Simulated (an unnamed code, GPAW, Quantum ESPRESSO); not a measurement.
# Monolayer GeS: surface electronic structure, part 5 of 9

Wanted: the bands by layer, the work function or ionisation potential, and valence spectra of monolayer GeS.

unnamed code, Quantum ESPRESSO 7.5 and GPAW 26.7.0; DFT, LDA, plane-wave PAW, default files, scalar-relativistic (the session's first sound run).

So far. Step 2 (The crystal that the slab is cut from): At this lattice the functional leaves a pressure of -3.4 GPa, which narrows the bands against the functional's own equilibrium. Step 4 (Layer-resolved bands, DOS and potential): The largest force component on a free atom is 0.023 eV/Å, so the atoms are at rest for these settings too.

### 7. Projected DOS and spectra

Level of this step: DFT, LDA, plane waves, ultrasoft GBRV pseudopotentials, scalar-relativistic (Quantum ESPRESSO).

projwfc.x splits the states by atom and shell, which the spectra need, since each shell has its own cross section.

File projwfc.in:

```
&projwfc
  prefix = 'pes'
  outdir = './tmp'
  filpdos = 'pes'
  ngauss = 0
  degauss = 0.00882
  DeltaE = 0.05
  Emin = -30.29
  Emax = 11.71
/
```

On the command line:

```
OMP_NUM_THREADS=1 mpirun -n 4 projwfc.x -in projwfc.in > projwfc.out
```

The log of the run:

```text
[banner, memory and clock lines left out]
Program PROJWFC v.7.5 starts

          URL

     ./tmp/pes.save/

     IMPORTANT: XC functional enforced from input :
     Exchange-correlation= PZ
                           (   1   1   0   0   0   0   0)
     Any further DFT definition will be discarded
     Please, verify this is what you really want

     negative rho (up, down):  6.580E-05 0.000E+00

     Gaussian broadening (read from input): ngauss,degauss=   0    0.008820

     Calling projwave ....
     one sub-group per band group will be used

     linear algebra parallelized on   4 procs

  Problem Sizes
  natomwfc =           26
  nx       =           13
  nbnd     =           28
  nkstot   =           25
  npwx     =         1936
  nkb      =           72

     Atomic states used for projection
     (read from pseudopotential files):

     state #   1: atom   1 (Ge ), wfc  1 (l=2 m= 1)
     state #   2: atom   1 (Ge ), wfc  1 (l=2 m= 2)
     state #   3: atom   1 (Ge ), wfc  1 (l=2 m= 3)
     state #   4: atom   1 (Ge ), wfc  1 (l=2 m= 4)
     state #   5: atom   1 (Ge ), wfc  1 (l=2 m= 5)
     state #   6: atom   1 (Ge ), wfc  2 (l=0 m= 1)
     state #   7: atom   1 (Ge ), wfc  3 (l=1 m= 1)
     state #   8: atom   1 (Ge ), wfc  3 (l=1 m= 2)
     state #   9: atom   1 (Ge ), wfc  3 (l=1 m= 3)
     state #  10: atom   2 (S  ), wfc  1 (l=0 m= 1)
     state #  11: atom   2 (S  ), wfc  2 (l=1 m= 1)
     state #  12: atom   2 (S  ), wfc  2 (l=1 m= 2)
     state #  13: atom   2 (S  ), wfc  2 (l=1 m= 3)
     state #  14: atom   3 (S  ), wfc  1 (l=0 m= 1)
     state #  15: atom   3 (S  ), wfc  2 (l=1 m= 1)
     state #  16: atom   3 (S  ), wfc  2 (l=1 m= 2)
     state #  17: atom   3 (S  ), wfc  2 (l=1 m= 3)
     state #  18: atom   4 (Ge ), wfc  1 (l=2 m= 1)
     state #  19: atom   4 (Ge ), wfc  1 (l=2 m= 2)
     state #  20: atom   4 (Ge ), wfc  1 (l=2 m= 3)
     state #  21: atom   4 (Ge ), wfc  1 (l=2 m= 4)
     state #  22: atom   4 (Ge ), wfc  1 (l=2 m= 5)
     state #  23: atom   4 (Ge ), wfc  2 (l=0 m= 1)
     state #  24: atom   4 (Ge ), wfc  3 (l=1 m= 1)
     state #  25: atom   4 (Ge ), wfc  3 (l=1 m= 2)
     state #  26: atom   4 (Ge ), wfc  3 (l=1 m= 3)

 k =   0.0000000000  0.0000000000  0.0000000000
==== e(   1) =   -25.55680 eV ====
     psi = 0.500*[#   5]+0.500*[#  22]
    |psi|^2 = 1.000
==== e(   2) =   -25.55633 eV ====
     psi = 0.500*[#   4]+0.500*[#  21]
    |psi|^2 = 1.000
==== e(   3) =   -25.55089 eV ====
     psi = 0.500*[#   4]+0.500*[#  21]
    |psi|^2 = 1.000
==== e(   4) =   -25.54973 eV ====
     psi = 0.500*[#   5]+0.500*[#  22]
    |psi|^2 = 1.000
==== e(   5) =   -25.54524 eV ====
     psi = 0.499*[#   1]+0.499*[#  18]+0.001*[#  10]+0.001*[#  14]
    |psi|^2 = 1.000
==== e(   6) =   -25.52643 eV ====
     psi = 0.500*[#   1]+0.500*[#  18]
    |psi|^2 = 1.000
==== e(   7) =   -25.52019 eV ====
     psi = 0.500*[#   2]+0.500*[#  19]
    |psi|^2 = 1.000
==== e(   8) =   -25.52015 eV ====
     psi = 0.500*[#   3]+0.500*[#  20]
    |psi|^2 = 1.000
==== e(   9) =   -25.50857 eV ====
     psi = 0.500*[#   2]+0.500*[#  19]
    |psi|^2 = 1.000
==== e(  10) =   -25.50848 eV ====
     psi = 0.500*[#   3]+0.500*[#  20]
    |psi|^2 = 1.000
==== e(  11) =   -15.50243 eV ====
     psi = 0.299*[#  10]+0.299*[#  14]+0.153*[#   6]+0.153*[#  23]+0.037*[#   7]
          +0.037*[#  24]+0.011*[#  11]+0.011*[#  15]
    |psi|^2 = 0.999
==== e(  12) =   -13.39449 eV ====
     psi = 0.421*[#  10]+0.421*[#  14]+0.046*[#   7]+0.046*[#  24]+0.030*[#   6]
          +0.030*[#  23]+0.001*[#  11]+0.001*[#  15]+0.001*[#   1]+0.001*[#  18]

    |psi|^2 = 0.998
==== e(  13) =    -8.47522 eV ====
     psi = 0.378*[#   6]+0.378*[#  23]+0.086*[#  11]+0.086*[#  15]+0.033*[#  10]
          +0.033*[#  14]
    |psi|^2 = 0.994
==== e(  14) =    -6.47837 eV ====
     psi = 0.196*[#  11]+0.196*[#  15]+0.153*[#  10]+0.153*[#  14]+0.106*[#   6]
          +0.106*[#  23]+0.041*[#   7]+0.041*[#  24]
    |psi|^2 = 0.994
==== e(  15) =    -4.89192 eV ====
     psi = 0.234*[#   6]+0.234*[#  23]+0.141*[#   7]+0.141*[#  24]+0.095*[#  11]
          +0.095*[#  15]+0.023*[#  10]+0.023*[#  14]
    |psi|^2 = 0.988
==== e(  16) =    -4.86474 eV ====
     psi = 0.333*[#  13]+0.333*[#  17]+0.164*[#   9]+0.164*[#  26]
    |psi|^2 = 0.994
[...]
psi = 0.334*[#  12]+0.334*[#  16]+0.163*[#   8]+0.163*[#  25]
[...]
psi = 0.407*[#  13]+0.407*[#  17]+0.092*[#   9]+0.092*[#  26]
[...]
psi = 0.408*[#  12]+0.408*[#  16]+0.091*[#   8]+0.091*[#  25]
[...]
psi = 0.396*[#  11]+0.396*[#  15]+0.074*[#   6]+0.074*[#  23]+0.018*[#   7]
          +0.018*[#  24]+0.007*[#  10]+0.007*[#  14]
[...]
psi = 0.417*[#   7]+0.417*[#  24]+0.035*[#  10]+0.035*[#  14]+0.011*[#   6]
          +0.011*[#  23]+0.011*[#  11]+0.011*[#  15]
[...]
psi = 0.039*[#   7]+0.039*[#  24]+0.012*[#  11]+0.012*[#  15]+0.003*[#  10]
          +0.003*[#  14]
[...]
psi = 0.400*[#   8]+0.400*[#  25]+0.088*[#  12]+0.088*[#  16]
[...]
psi = 0.399*[#   9]+0.399*[#  26]+0.089*[#  13]+0.089*[#  17]
[...]
psi = 0.048*[#   7]+0.048*[#  24]+0.020*[#  11]+0.020*[#  15]+0.004*[#  10]
          +0.004*[#  14]
[...]
psi = 0.006*[#   7]+0.006*[#  24]+0.001*[#  11]+0.001*[#  15]
[...]
psi = 0.307*[#   8]+0.307*[#  25]+0.162*[#  12]+0.162*[#  16]
[...]
k =   0.0000000000  0.1247903697  0.0000000000
[...]
psi = 0.499*[#   5]+0.499*[#  22]+0.001*[#   2]+0.001*[#  19]
[...]
psi = 0.498*[#   4]+0.498*[#  21]+0.001*[#   1]+0.001*[#  18]
[...]
psi = 0.497*[#   5]+0.497*[#  22]+0.003*[#   2]+0.003*[#  19]
[...]
psi = 0.500*[#   4]+0.500*[#  21]
[...]
psi = 0.497*[#   1]+0.497*[#  18]+0.001*[#   4]+0.001*[#  21]
[...]
psi = 0.499*[#   1]+0.499*[#  18]
[...]
psi = 0.499*[#   3]+0.499*[#  20]
[...]
psi = 0.497*[#   2]+0.497*[#  19]+0.003*[#   5]+0.003*[#  22]
[...]
psi = 0.499*[#   3]+0.499*[#  20]
[...]
psi = 0.499*[#   2]+0.499*[#  19]+0.001*[#   5]+0.001*[#  22]
[...]
psi = 0.293*[#  10]+0.293*[#  14]+0.138*[#   6]+0.138*[#  23]+0.036*[#   7]
          +0.036*[#  24]+0.019*[#   9]+0.019*[#  26]+0.011*[#  11]+0.011*[#  15]
          +0.004*[#  13]+0.004*[#  17]
[...]
+0.021*[#  15]+0.013*[#   6]+0.013*[#  23]
[...]
k =   0.1250000000  0.1247903697  0.0000000000
[...]
+0.003*[#   3]+0.003*[#  19]+0.003*[#  20]
[...]
+0.002*[#  22]+0.002*[#   1]+0.002*[#  18]
[...]
+0.001*[#   8]+0.001*[#   9]+0.001*[#  25]+0.001*[#  26]
[...]
+0.013*[#   7]+0.013*[#  24]+0.012*[#  10]+0.012*[#  14]
[...]
+0.009*[#  16]+0.010*[#  17]+0.005*[#   7]+0.005*[#  24]
[...]
+0.011*[#   6]+0.011*[#  23]+0.003*[#   7]+0.003*[#  24]
[...]
k =   0.1250000000  0.2495807395  0.0000000000
[...]
+0.006*[#  11]+0.006*[#  15]+0.003*[#  10]+0.003*[#  14]
[...]
+0.003*[#   6]+0.003*[#  23]+0.001*[#   7]+0.001*[#  24]
[...]
+0.019*[#   7]+0.019*[#  24]+0.001*[#   6]+0.001*[#  23]
[...]
+0.004*[#  10]+0.004*[#  14]+0.004*[#   8]+0.004*[#  25]
[...]
+0.003*[#   9]+0.003*[#  26]+0.003*[#   8]+0.003*[#  25]
[...]
k =   0.1250000000  0.3743711092  0.0000000000
[...]
+0.008*[#  11]+0.008*[#  15]+0.004*[#   8]+0.004*[#  25]
[...]
+0.003*[#   8]+0.003*[#  25]+0.002*[#  12]+0.002*[#  16]
[...]
+0.002*[#  11]+0.002*[#  15]+0.002*[#   7]+0.002*[#  24]
[...]
+0.018*[#   9]+0.018*[#  26]+0.012*[#  10]+0.012*[#  14]
[...]
+0.004*[#  12]+0.004*[#  16]+0.001*[#   7]+0.001*[#  24]
[...]
+0.009*[#  11]+0.009*[#  15]+0.002*[#  12]+0.002*[#  16]
[...]
+0.012*[#  10]+0.012*[#  14]+0.009*[#   9]+0.009*[#  26]
[...]
k =   0.1250000000 -0.4991614789  0.0000000000
[...]
k =   0.2500000000  0.0000000000  0.0000000000
[...]
k =   0.2500000000  0.1247903697  0.0000000000
[...]
k =   0.2500000000  0.2495807395  0.0000000000
[...]
psi = 0.498*[#   4]+0.498*[#  21]+0.001*[#   2]
[...]
k =   0.2500000000  0.3743711092  0.0000000000
[...]
k =   0.2500000000 -0.4991614789  0.0000000000
[...]
k =   0.3750000000  0.0000000000  0.0000000000
[...]
psi = 0.494*[#  13]+0.494*[#  17]
[...]
psi = 0.478*[#   9]+0.478*[#  26]
[...]
psi = 0.374*[#   9]+0.374*[#  26]+0.101*[#  13]+0.101*[#  17]
[...]
psi = 0.004*[#   8]+0.004*[#  25]
[...]
k =   0.3750000000  0.1247903697  0.0000000000
[...]
psi = 0.004*[#   8]+0.004*[#  25]
[...]
k =   0.3750000000  0.2495807395  0.0000000000
[...]
psi = 0.497*[#   4]+0.497*[#  21]+0.002*[#   1]+0.002*[#  18]
[...]
psi = 0.279*[#   3]+0.279*[#  20]+0.220*[#   2]+0.220*[#  19]
[...]
+0.006*[#  11]+0.006*[#  15]+0.003*[#  10]+0.003*[#  14]
[...]
psi = 0.003*[#   8]+0.003*[#  25]+0.002*[#  11]+0.002*[#  15]
[...]
k =   0.3750000000  0.3743711092  0.0000000000
[...]
psi = 0.498*[#   4]+0.498*[#  21]
[...]
psi = 0.500*[#   4]+0.500*[#  21]
[...]
psi = 0.468*[#   1]+0.468*[#  18]+0.032*[#   5]+0.032*[#  22]
[...]
psi = 0.252*[#   3]+0.252*[#  20]+0.248*[#   2]+0.248*[#  19]
[...]
+0.006*[#   8]+0.006*[#  25]+0.006*[#   9]+0.006*[#  26]
[...]
+0.005*[#   8]+0.005*[#  25]+0.005*[#   9]+0.005*[#  26]
[...]
+0.084*[#  25]+0.084*[#   9]+0.084*[#  26]
[...]
+0.024*[#  12]+0.024*[#  13]+0.024*[#  16]+0.024*[#  17]
[...]
+0.025*[#  13]+0.025*[#  17]+0.025*[#  12]+0.025*[#  16]
[...]
+0.042*[#  12]+0.042*[#  16]+0.018*[#   6]+0.018*[#  23]
[...]
+0.004*[#  25]+0.004*[#  26]
[...]
+0.002*[#   9]+0.002*[#  25]+0.002*[#  26]
[...]
+0.086*[#  17]+0.072*[#  12]+0.072*[#  16]
[...]
+0.005*[#   6]+0.005*[#  23]
[...]
+0.008*[#  13]+0.008*[#  17]+0.006*[#  11]+0.006*[#  15]
[...]
+0.099*[#  16]+0.098*[#  13]+0.098*[#  17]
[...]
k =   0.3750000000 -0.4991614789  0.0000000000
[...]
+0.001*[#  19]
[...]
+0.001*[#  19]
[...]
psi = 0.499*[#   4]+0.499*[#  21]
[...]
psi = 0.499*[#   4]+0.499*[#  21]
[...]
+0.008*[#  20]+0.007*[#   2]+0.007*[#  19]
[...]
+0.008*[#  20]+0.007*[#   2]+0.007*[#  19]
[...]
+0.013*[#  18]+0.003*[#   5]+0.003*[#  22]
[...]
+0.013*[#  18]+0.003*[#   5]+0.003*[#  22]
[...]
psi = 0.256*[#   2]+0.256*[#  19]+0.244*[#   3]+0.244*[#  20]
[...]
psi = 0.256*[#   2]+0.256*[#  19]+0.244*[#   3]+0.244*[#  20]
[...]
+0.001*[#  13]+0.001*[#  17]
[...]
+0.001*[#  13]+0.001*[#  17]
[...]
+0.001*[#  12]+0.001*[#  16]
[...]
+0.001*[#  12]+0.001*[#  16]
[...]
+0.012*[#  11]+0.012*[#  15]
[...]
+0.012*[#  11]+0.012*[#  15]
    |psi|^2 = 0.988
==== e(  17) =    -4.49242 eV ====
     psi = 0.156*[#  13]+0.156*[#  17]+0.150*[#  12]+0.150*[#  16]+0.084*[#   8]
[...]
+0.003*[#  24]
    |psi|^2 = 0.996
==== e(  18) =    -4.49242 eV ====
     psi = 0.156*[#  13]+0.156*[#  17]+0.150*[#  12]+0.150*[#  16]+0.084*[#   8]
[...]
+0.003*[#  24]
    |psi|^2 = 0.996
==== e(  19) =    -3.20123 eV ====
     psi = 0.263*[#  11]+0.263*[#  15]+0.128*[#   7]+0.128*[#  24]+0.082*[#   6]
[...]
+0.004*[#   9]+0.004*[#  26]+0.003*[#  10]+0.003*[#  14]+0.002*[#  12]
          +0.002*[#  16]
    |psi|^2 = 0.991
==== e(  20) =    -3.20123 eV ====
     psi = 0.263*[#  11]+0.263*[#  15]+0.128*[#   7]+0.128*[#  24]+0.082*[#   6]
          +0.082*[#  23]+0.009*[#   8]+0.009*[#  25]+0.004*[#  13]+0.004*[#  17]
          +0.004*[#   9]+0.004*[#  26]+0.003*[#  10]+0.003*[#  14]+0.002*[#  12]
          +0.002*[#  16]
    |psi|^2 = 0.991
==== e(  21) =     2.93638 eV ====
     psi = 0.278*[#   7]+0.278*[#  24]+0.102*[#  11]+0.102*[#  15]+0.023*[#  10]
          +0.023*[#  14]+0.018*[#   8]+0.018*[#  25]+0.011*[#   9]+0.011*[#  26]
          +0.008*[#  12]+0.008*[#  16]+0.007*[#   6]+0.007*[#  23]+0.006*[#  13]
          +0.006*[#  17]
    |psi|^2 = 0.907
==== e(  22) =     2.93638 eV ====
     psi = 0.278*[#   7]+0.278*[#  24]+0.102*[#  11]+0.102*[#  15]+0.023*[#  10]
          +0.023*[#  14]+0.018*[#   8]+0.018*[#  25]+0.011*[#   9]+0.011*[#  26]
          +0.008*[#  12]+0.008*[#  16]+0.007*[#   6]+0.007*[#  23]+0.006*[#  13]
          +0.006*[#  17]
    |psi|^2 = 0.907
==== e(  23) =     3.91577 eV ====
     psi = 0.171*[#   9]+0.171*[#  26]+0.111*[#   8]+0.111*[#  25]+0.087*[#  12]
          +0.087*[#  16]+0.055*[#  13]+0.055*[#  17]+0.025*[#   7]+0.025*[#  24]
          +0.016*[#  11]+0.016*[#  15]+0.006*[#   6]+0.006*[#  23]
    |psi|^2 = 0.944
==== e(  24) =     3.91577 eV ====
     psi = 0.171*[#   9]+0.171*[#  26]+0.111*[#   8]+0.111*[#  25]+0.087*[#  12]
          +0.087*[#  16]+0.055*[#  13]+0.055*[#  17]+0.025*[#   7]+0.025*[#
```

Numbers from this step:

| Property | Result |
| --- | --- |
| gap from the DOS mesh | 1.176 eV |
| share of occupied states in no projected shell | 0.004 of the occupied states in the window |

The DOS has structure finer than the step of the table below, so its rows give means over 2 eV, whole bins alone (the curve runs from -24.9 to 4.96 eV). Peaks (eV: height): total -24.5: 82.5; S 3p -3.5: 2.45, -2.8: 2.47, -2.3: 4.03, -0.7: 3.03; Ge 4s -8.3: 2.53, -7.9: 1.26, -7.4: 1.67, -0.7: 0.958; Ge 4p 1.7: 3.06, 2.1: 2.46, 2.6: 2.64, 3.9: 3.19; S 3s -14.0: 0.849, -12.4: 4.33.

Table of DOS by E, zero at the valence-band maximum; means over each step; values in states/eV/cell:

| E (eV) | total | S 3p | Ge 4s | Ge 4p | S 3s | Ge 3d |
| --- | --- | --- | --- | --- | --- | --- |
| -16 | 0 | 0 | 0 | 0 | 0 | 0 |
| -14 | 0.821 | 0.0281 | 0.142 | 0.145 | 0.504 | 4.7e-4 |
| -12 | 1.18 | 0.0113 | 0.0505 | 0.178 | 0.935 | 0.00197 |
| -10 | 1.1e-4 | 3.7e-5 | 6.9e-5 | 0 | 0 | 0 |
| -8 | 1.63 | 0.465 | 0.993 | 0.0244 | 0.141 | 2.9e-4 |
| -6 | 0.770 | 0.331 | 0.158 | 0.176 | 0.100 | 1.7e-4 |
| -4 | 2.09 | 1.30 | 0.0898 | 0.660 | 0.0157 | 8.8e-4 |
| -2 | 2.48 | 1.68 | 0.217 | 0.524 | 0.0328 | 0.00102 |
| 0 | 1.03 | 0.616 | 0.213 | 0.160 | 0.0233 | 2.9e-4 |
| 2 | 2.19 | 0.275 | 0.0415 | 1.61 | 0.145 | 1.5e-4 |

Simulated valence spectra by photon energy, shown to 13 eV, since a deeper line would dwarf them at some energies; the 100 % can be that line's tail at the edge; this run's widths, added to any smearing of the DOS itself: Gaussian 0.15 eV, Lorentzian 0.05 eV plus 0.03 an eV of depth. Intensity against binding energy, zero at the valence-band maximum; values in % of the maximum within 13 eV:

| binding energy (eV) | 21.2 eV | 100 eV | 1486.7 eV | 5950 eV |
| --- | --- | --- | --- | --- |
| -1.0 | 0.495 | 1.31 | 0.921 | 0.543 |
| -0.5 | 0.836 | 1.71 | 1.28 | 0.857 |
| 0.0 | 8.01 | 10.0 | 9.05 | 8.82 |
| 0.5 | 34.7 | 39.1 | 37.1 | 35.2 |
| 1.0 | 48.0 | 50.9 | 50.7 | 47.8 |
| 1.5 | 16.5 | 17.8 | 14.2 | 10.7 |
| 2.0 | 56.5 | 56.9 | 42.5 | 28.9 |
| 2.5 | 82.2 | 82.0 | 60.9 | 39.4 |
| 3.0 | 50.2 | 49.0 | 34.3 | 18.4 |
| 3.5 | 67.0 | 61.8 | 46.2 | 25.7 |
| 4.0 | 58.2 | 53.4 | 46.9 | 33.2 |
| 4.5 | 29.2 | 26.9 | 23.1 | 15.2 |
| 5.0 | 15.2 | 14.6 | 13.0 | 8.77 |
| 5.5 | 16.2 | 16.7 | 16.9 | 13.5 |
| 6.0 | 11.5 | 15.9 | 19.3 | 19.2 |
| 6.5 | 5.54 | 12.2 | 17.3 | 20.5 |
| 7.0 | 6.36 | 15.7 | 24.9 | 31.8 |
| 7.5 | 14.6 | 33.8 | 57.5 | 77.7 |
| 8.0 | 13.3 | 29.0 | 50.1 | 70.6 |
| 8.5 | 14.7 | 30.3 | 50.7 | 72.1 |
| 9.0 | 2.80 | 7.60 | 10.6 | 13.6 |
| 9.5 | 0.888 | 4.27 | 4.73 | 4.90 |
| 10.0 | 0.496 | 3.87 | 3.91 | 3.48 |
| 10.5 | 0.335 | 4.08 | 4.16 | 3.46 |
| 11.0 | 0.248 | 4.82 | 5.37 | 4.51 |
| 11.5 | - | 6.85 | 9.09 | 8.14 |
| 12.0 | - | 16.9 | 28.4 | 27.5 |
| 12.5 | - | 52.7 | 98.4 | 98.4 |

Spectra as before, but with a recipe of its own (widths, and in some runs the light), which changes peak heights and what is resolved: Gaussian 0.15 eV, Lorentzian 0.05 eV plus 0.03 times the binding energy, unpolarised light, analyser at 45°, emission 0° from the normal, Fermi edge at 20 K; some photon energies differ too.

(Continued in part 6 of 9.)

[Logs are printed without paths, hosts, clocks, repeated set-up lines and the standing remarks that a program may print on its own settings, such as how far it seeks lower states.]

[Hosts, paths, dates, database ids (printed as entryN), source tags and the programs' standing remarks are cut or masked in the printed files.]

[Maps of the electrostatic potential energy from the unnamed code leave out the sawtooth potential of an applied field or a dipole correction, so their vacuum need not be flat; work functions include it.]
